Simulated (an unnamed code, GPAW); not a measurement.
**Second-order optical response of TePtSe (model structure)**

Aim: the second-order susceptibility of TePtSe (model structure), which has no centre of inversion. The structure is a model built here, which may or may not match a known phase. The cell is first relaxed with the unnamed code.

Program: GPAW 26.7.0. Level of theory: DFT, LDA, plane-wave PAW (GPAW data sets), scalar-relativistic, independent-particle second-harmonic generation. Results are calculated unless marked as measured.

## (1) The structure

The cell holds 3 atoms: 1 Pt, 1 Te and 1 Se. Its edges and angles: a = 3.852 Å, b = 3.852 Å, c = 28.796 Å, α = 90.0°, β = 90.0°, γ = 120.0°. The Te of the upper face replaced by Se in a single layer of Te2Pt. Vacuum lies along c. The height across the vacuum is the one that the program set for its solve, not the one typed.

## (2) Relaxation

Spectra hang on bond lengths, so the cell is first brought to its minimum.

This step: DFT, LDA, plane-wave PAW, default files, scalar-relativistic, relaxation (unnamed code).

input.yaml reads:

```yaml
crystal:
  lattice:
    - [3.85232524, 0.0, 0.0]
    - [-1.92616262, 3.33621152, 0.0]
    - [0.0, 0.0, 18.6005]
  atoms:
    - { symbol: Pt, position: [0.33333333, 0.66666667, 0.5] }
    - { symbol: Te, position: [0.66666667, 0.33333333, 0.43284462] }
    - { symbol: Se, position: [0.0, 0.0, 0.56715538] }
  periodic: [true, true, false]
kpoints:
  mp_grid: { grid: [7, 7, 1] }
scf:
  occupations: { method: fermi_dirac, width: 0.05 }
hamiltonian:
  xc: lda
output:
  forces: true
  stress: true
relax:
  f_tol: 0.02
  max_steps: 50
  cell: {}
```

Run with:

```console
$ dft run input.yaml --threads 1 --pin off --max-ram 4096MiB --backend cpu --events-out ev --progress --plain --runs-dir out
```

Numbers of over 12 decimals in the logs are rounded to 6 here.

The program printed:

```text
[...]
F+E_penalty+E_count = -24456.28142351 eV   max|allowed force component| = 3.885e-4 eV/Å   (the final SCF, on the basis selected at the relaxed cell)
  cell:  # Å, volume = 362.2615 Å³
    - [3.811325, -1.5173187609217287e-18, 0]
    - [-1.905662, 3.300704, 0]
    - [0, 0, 28.796495]
  atoms:
    - { symbol: Pt, position: [0.333333, 0.666667, 0.324442] }
    - { symbol: Te, position: [0.666667, 0.333333, 0.275996] }
    - { symbol: Se, position: [1.7540748391389486e-18, 0, 0.368456] }
[key lines of the parts left out:]
SCF converged after 8 iterations
Free energy (F): -24456.281424 eV
Fermi energy:    -4.934511 eV
P = ½ c Tr σ = -0.0005 N/m
```

It took 54 s on 1 thread of Arm Neoverse V2, shared host; peak memory 0.48 GiB.

With the open boundary the program solves in a cell lengthened to 28.8 Å along the normal; volumes below are of that cell.

The steps of the relaxation:

```csv
step,energy less that of the first step (eV),largest force component (eV/Å),volume (Å³)
1,0.0000,1.3433,370.10
2,0.0287,1.3469,366.66
3,-0.0826,0.1313,366.54
4,-0.0857,0.0232,363.46
5,-0.0860,0.0223,362.17
6,-0.0860,0.0003,362.26
7*,-0.0856,0.0004,362.26
```

Relaxation steps marked * repeat the geometry before them on a plane-wave basis chosen anew for their cell, so energy and pressure can jump there. Relaxation step 2 was tried and not accepted.

The run keeps the 6 symmetry operations that it works with, so distortions that break them were not tested.

```csv
cell as run,before,after,change
a (Å),3.852,3.811,-1.1 %
b (Å),3.852,3.811,-1.1 %
```

The atoms that moved most (Å, along periodic axes as changes of fractional coordinates times the final cell, across vacuum about the mean position):

| atom | dx | dy | dz | length |
| --- | --- | --- | --- | --- |
| Te2 | 0.000 | 0.000 | -0.103 | 0.103 |
| Se3 | 0.000 | 0.000 | 0.061 | 0.061 |
| Pt1 | 0.000 | 0.000 | 0.043 | 0.043 |

The relaxed structure:

```
Pt Te Se
1.0
     3.81132    0.00000    0.00000
    -1.90566    3.30070    0.00000
     0.00000    0.00000   28.79649
Pt Te Se
1 1 1
Direct
  0.33333 0.66667 0.32444
  0.66667 0.33333 0.27600
  0.00000 0.00000 0.36846
```

The relaxation ends with a largest force component of 3.9e-4 eV/Å.

## (3) Ground state

First the ground state: is it a metal or has it a gap?

This step: DFT, LDA, plane-wave PAW (GPAW data sets), scalar-relativistic, ground state (GPAW 26.7.0).

The cell differs from the one that the last finished run ended in (c 28.796 → 18.601 Å).

gs.py reads:

```python
from ase import Atoms
from ase.dft.bandgap import bandgap
from gpaw import GPAW, PW, FermiDirac

atoms = Atoms(['Pt', 'Te', 'Se'],
              cell=[[3.81132486, 0.00000000, 0.00000000],
                    [-1.90566243, 3.30070415, 0.00000000],
                    [0.00000000, 0.00000000, 18.60050000]],
              scaled_positions=[[0.33333333, 0.66666667, 0.50343175],
                                [0.66666667, 0.33333333, 0.42842853],
                                [0.00000000, 1.00000000, 0.57157147]],
              pbc=[True, True, False])
atoms.calc = GPAW(mode=PW(450), xc='LDA', kpts={'size': (7, 7, 1), 'gamma': True},
                  occupations=FermiDirac(0.05), maxiter=150, txt='gs.txt')
print('energy (eV)', atoms.get_potential_energy())
print('Fermi level (eV)', atoms.calc.get_fermi_level())
print('valence electrons', atoms.calc.get_number_of_electrons())
print('gap (eV)', bandgap(atoms.calc, output=None)[0])
print('direct gap (eV)', bandgap(atoms.calc, direct=True, output=None)[0])
atoms.calc.write('gs.gpw')
```

Run with:

```console
$ OMP_NUM_THREADS=1 python gs.py
```

The program printed:

```text
__  _  _
 | _ |_)|_||  |
 |__||  | ||/\| - 26.7.0

Versions:
  Python: 3.12.14
  ASE:    3.29.0
  Numpy:  2.5.5
  Scipy:  1.18.1
  Libxc:  7.0.0

Input parameters:
  mode=PW(ecut=450.000000),
  kpts=MonkhorstPack(size=(7, 7, 1), gamma=True),
  maxiter=150,
  occupations=Occupations(name='fermi-dirac', width=0.05, fixmagmom=False),
  xc=XC(name='LDA')

Diagonalizing LCAO Hamiltonian
Converting LCAO to pw mode

[...]
|         18 |         3.450 |     0.000 |
|         19 |         3.855 |     0.000 |

Gap: 0.974 eV
Transition (v -> c):
  (s=0, k=0, n=13, [0.00, 0.00, 0.00]) -> (s=0, k=6, n=14, [0.43, 0.29, 0.00])
Direct/indirect transitions are different
Direct gap: 1.520 eV
Transition at: (s=0, k=2, n=13, [0.29, -0.14, 0.00])
vacuum-level: 3.708  # V

--- standard output ---
energy (eV) -16.783199
Fermi level (eV) -1.238504
valence electrons 28.0
gap (eV) 0.974441
direct gap (eV) 1.520434
[key lines of the parts left out:]
Converged in 14 steps
Free energy:     -16.783204
dipole moment: (-6.212811, -12.654288, -0.074369)  # |e|*Ang
```

Read-outs, printed or worked out from the files:

| Item | Value |
| --- | --- |
| energy | -16.78 eV |
| Fermi energy | -1.239 eV |
| gap on the k-mesh | 0.9744 eV |
| direct gap on the mesh | 1.520 eV |
| electrons | 28 |

There is a gap, 0.97 eV on this mesh (points off the mesh can give less).

## (4) Momentum matrix elements

First the matrix elements, on the mesh without point-group folding.

This step: DFT, LDA, plane-wave PAW (GPAW data sets), scalar-relativistic, bands at fixed density, momentum matrix elements (GPAW 26.7.0).

nlo.py reads:

```python
from ase.dft.bandgap import bandgap
from gpaw import GPAW, FermiDirac
from gpaw.nlopt.matrixel import make_nlodata

calc = GPAW('gs.gpw').fixed_density(kpts={'size': (18, 18, 1), 'gamma': True}, nbands=33, convergence={'bands': 27},
                                    occupations=FermiDirac(0.001), symmetry={'point_group': False, 'time_reversal': True}, txt='nlo.txt')
print('gap (eV)', bandgap(calc, output=None)[0])
print('direct gap (eV)', bandgap(calc, direct=True, output=None)[0])
print('top band over the Fermi level (eV)', min(calc.get_eigenvalues(kpt=k)[26] for k in range(len(calc.get_ibz_k_points()))) - calc.get_fermi_level())
calc.write('nlo.gpw', mode='all')
make_nlodata('nlo.gpw', ni=0, nf=27).write('mml.npz')
```

Run with:

```console
$ OMP_NUM_THREADS=1 python nlo.py
```

The program printed:

```text
Diagonalizing LCAO Hamiltonian
Converting LCAO to pw mode
convergence criteria:
- Maximum integral of absolute [eigenst]ate change: 4e-08 eV^2 / valence electron
maximum number of iterations: 150

SCF iterations
|iter     |      energy | eigst |  dens |
|iter:   1||             | +2.53 |       |
|iter:   2||             | +0.94 |       |
|iter:   3||             | -0.32 |       |
[...]
|iter:   8||             | -6.15 |       |
|iter:   9||             | -7.08 |       |
|iter:  10||             | -7.58c|       |
SCF steps: 10
  __  _  _
 | _ |_)|_||  |
[...]
Python: 3.12.14
  ASE:    3.29.0
  Numpy:  2.5.5
  Scipy:  1.18.1
  Libxc:  7.0.0

Input parameters:
  mode=PW(ecut=450.000000),
  convergence={'bands': 27},
  gpts=array([20, 20, 96]),
  kpts=MonkhorstPack(size=(18, 18, 1), gamma=True),
  maxiter=150,
  nbands=33,
  occupations=Occupations(name='fermi-dirac', width=0.001, fixmagmom=False),
  parallel={},
  symmetry=Symmetry(point_group=False),
  xc=XC(name='LDA')

--- standard output ---
gap (eV) 0.971803
direct gap (eV) 1.218613
top band over the Fermi level (eV) 9.186189
Calculating momentum matrix elements for spin channel 0.
```

Numbers from this step:

| Quantity | Value |
| --- | --- |
| direct gap on the mesh | 1.219 eV |

## (5) Second-harmonic generation

χ(2) couples two photons to one and vanishes in a crystal with a centre of inversion.

This step: DFT, LDA, plane-wave PAW (GPAW data sets), scalar-relativistic, independent-particle second-harmonic generation (GPAW 26.7.0).

shg.py reads:

```python
import numpy as np
from gpaw.mpi import world
from gpaw.nlopt.basic import NLOData
from gpaw.nlopt.shg import get_shg

nlodata = NLOData.load('mml.npz', comm=world)
w = np.linspace(0.05, 6, 121)
for pol in ['xxy', 'xxz', 'zxx', 'zzz']:
    x = get_shg(nlodata, freqs=w, eta=0.05, pol=pol, eshift=0, gauge='lg', out_name=f'shg_{pol}.npy')
    np.savetxt(f'shg_{pol}.txt', np.c_[w, x[1].real * 1e12, x[1].imag * 1e12], fmt='%.5g', header='eV, Re and Im chi(2) in pm/V')
```

Run with:

```console
$ OMP_NUM_THREADS=1 python shg.py
```

The program printed:

```text

--- standard output ---
Calculating SHG spectrum (in 1 cores).
Calculation in the lg gauge for element xxy.

Calculating SHG spectrum (in 1 cores).
Calculation in the lg gauge for element xxz.

Calculating SHG spectrum (in 1 cores).
Calculation in the lg gauge for element zxx.

Calculating SHG spectrum (in 1 cores).
Calculation in the lg gauge for element zzz.
```

This step gave:

* largest chi(2) component at low energy: 145.6 nm pm/V
* largest chi(2) at a resonance: 1390 nm pm/V

Sum at mesh points, not converged in k. Table of |χ(2)(−2ω;ω,ω)| by pump photon energy; values in nm pm/V:

```
pump photon energy (eV)   xxy   xxz   zxx   zzz
                   0.25   118  86.3   162  1.94
                   0.50   194   170   251  4.01
                   0.75   877   588   594  8.47
                   1.00   601   185  1151  20.0
                   1.25   869   312   920  42.0
                   1.50   144   282   247  79.3
                   1.75   277   170   364  27.6
                   2.00   140   110   354  12.3
                   2.25   312   110   116  29.2
                   2.50   360   191   185  62.3
                   2.75   659   520   233  38.8
                   3.00   282   106   237  71.5
                   3.25  83.0   104   273  86.2
                   3.50  87.7  85.0   135   127
                   3.75   163  42.5   195  91.6
                   4.00  45.8  55.8  40.1  85.6
                   4.25  32.4  91.9  94.9  15.8
                   4.50  30.7  53.5  20.8  42.3
                   4.75  32.5  29.6  64.8  91.9
                   5.00  10.6  62.0  36.0  56.4
                   5.25  10.5  39.3  53.0  98.7
                   5.50  16.6  36.4  76.2  52.0
                   5.75  10.6  31.9  37.6   127
                   6.00  19.6  14.4  68.0  37.2
```

## (6) Scissors in SHG of 1 eV

The gap is opened by hand; the transitions move up and the static response falls.

shg.py reads:

```python
import numpy as np
from gpaw.mpi import world
from gpaw.nlopt.basic import NLOData
from gpaw.nlopt.shg import get_shg

nlodata = NLOData.load('mml.npz', comm=world)
w = np.linspace(0.05, 6, 121)
for pol in ['xxy', 'xxz']:
    x = get_shg(nlodata, freqs=w, eta=0.1, pol=pol, eshift=1, gauge='lg', out_name=f'shg_{pol}.npy')
    np.savetxt(f'shg_{pol}.txt', np.c_[w, x[1].real * 1e12, x[1].imag * 1e12], fmt='%.5g', header='eV, Re and Im chi(2) in pm/V')
```

Run with:

```console
$ OMP_NUM_THREADS=1 python shg.py
```

The program printed:

```text

--- standard output ---
Calculating SHG spectrum (in 1 cores).
Calculation in the lg gauge for element xxy.

Calculating SHG spectrum (in 1 cores).
Calculation in the lg gauge for element xxz.
```

Read-outs, printed or worked out from the files:

| Quantity | Value |
| --- | --- |
| largest chi(2) component at low energy | 34.13 nm pm/V |
| largest chi(2) at a resonance | 332.4 nm pm/V |

Table of |χ(2)(−2ω;ω,ω)| by pump photon energy; values in nm pm/V:

| pump photon energy (eV) | xxy | xxz |
| --- | --- | --- |
| 0.2 | 35.3 | 28.0 |
| 0.4 | 39.5 | 31.4 |
| 0.6 | 48.4 | 38.8 |
| 0.8 | 66.6 | 54.7 |
| 1.0 | 113 | 97.5 |
| 1.2 | 308 | 202 |
| 1.4 | 253 | 148 |
| 1.6 | 279 | 102 |
| 1.8 | 222 | 138 |
| 2.0 | 91.8 | 141 |
| 2.2 | 164 | 171 |
| 2.4 | 129 | 123 |
| 2.6 | 134 | 135 |
| 2.8 | 150 | 165 |
| 3.0 | 131 | 142 |
| 3.2 | 166 | 142 |
| 3.4 | 258 | 183 |
| 3.6 | 276 | 257 |
| 3.8 | 208 | 159 |
| 4.0 | 120 | 64.2 |
| 4.2 | 108 | 27.9 |
| 4.4 | 68.9 | 77.8 |
| 4.6 | 37.0 | 67.2 |
| 4.8 | 38.5 | 68.0 |
| 5.0 | 15.8 | 62.0 |
| 5.2 | 7.77 | 33.9 |
| 5.4 | 3.15 | 21.5 |
| 5.6 | 12.6 | 29.1 |
| 5.8 | 16.7 | 16.3 |
| 6.0 | 9.39 | 16.4 |

The low-energy χ(2) xxy goes from 103 to 34.1 nm pm/V.

## (7) Summary of results

| Item | Value |
| --- | --- |
| largest chi(2) component at low energy (second-harmonic generation, zxx) | 146 nm pm/V |
| largest chi(2) component at low energy (scissors in SHG of 1 eV, xxy) | 34.1 nm pm/V |

**Reading.** χ(2) at low energy, read on the largest component that both runs hold, moves in “scissors in SHG of 1 eV” (-67 %). The largest component at low energy is 146 nm pm/V; the highest resonance of the components run reaches 1390 nm pm/V on the program's fine grid, a height that hangs on mesh and broadening. Heights and fine structure depend on the k-mesh and the broadening typed. These are independent-particle sums without local fields or excitons; the scissors shift is typed, and χ(2) falls as the gap grows. The scripts print values over the cell's volume; the tables give them times the cell height, 1.86 nm. Far below the gap xxz and zxx should agree (Kleinman symmetry); they don't here, so these values are doubtful. Spin-orbit coupling is left out although heavy atoms are present. Besides steps told in other documents, this task had 1 run with a known fault of program or setting; those not told in a step above aren't shown.

[Machine, clock and banner lines and Python warnings are left out of the logs.]

[Logs are printed without paths, hosts, clocks, repeated set-up lines and the standing remarks that a program may print on its own settings, such as how far it seeks lower states.]

[Hosts, paths, dates, database ids (printed as entryN), source tags and the programs' standing remarks are cut or masked in the printed files.]
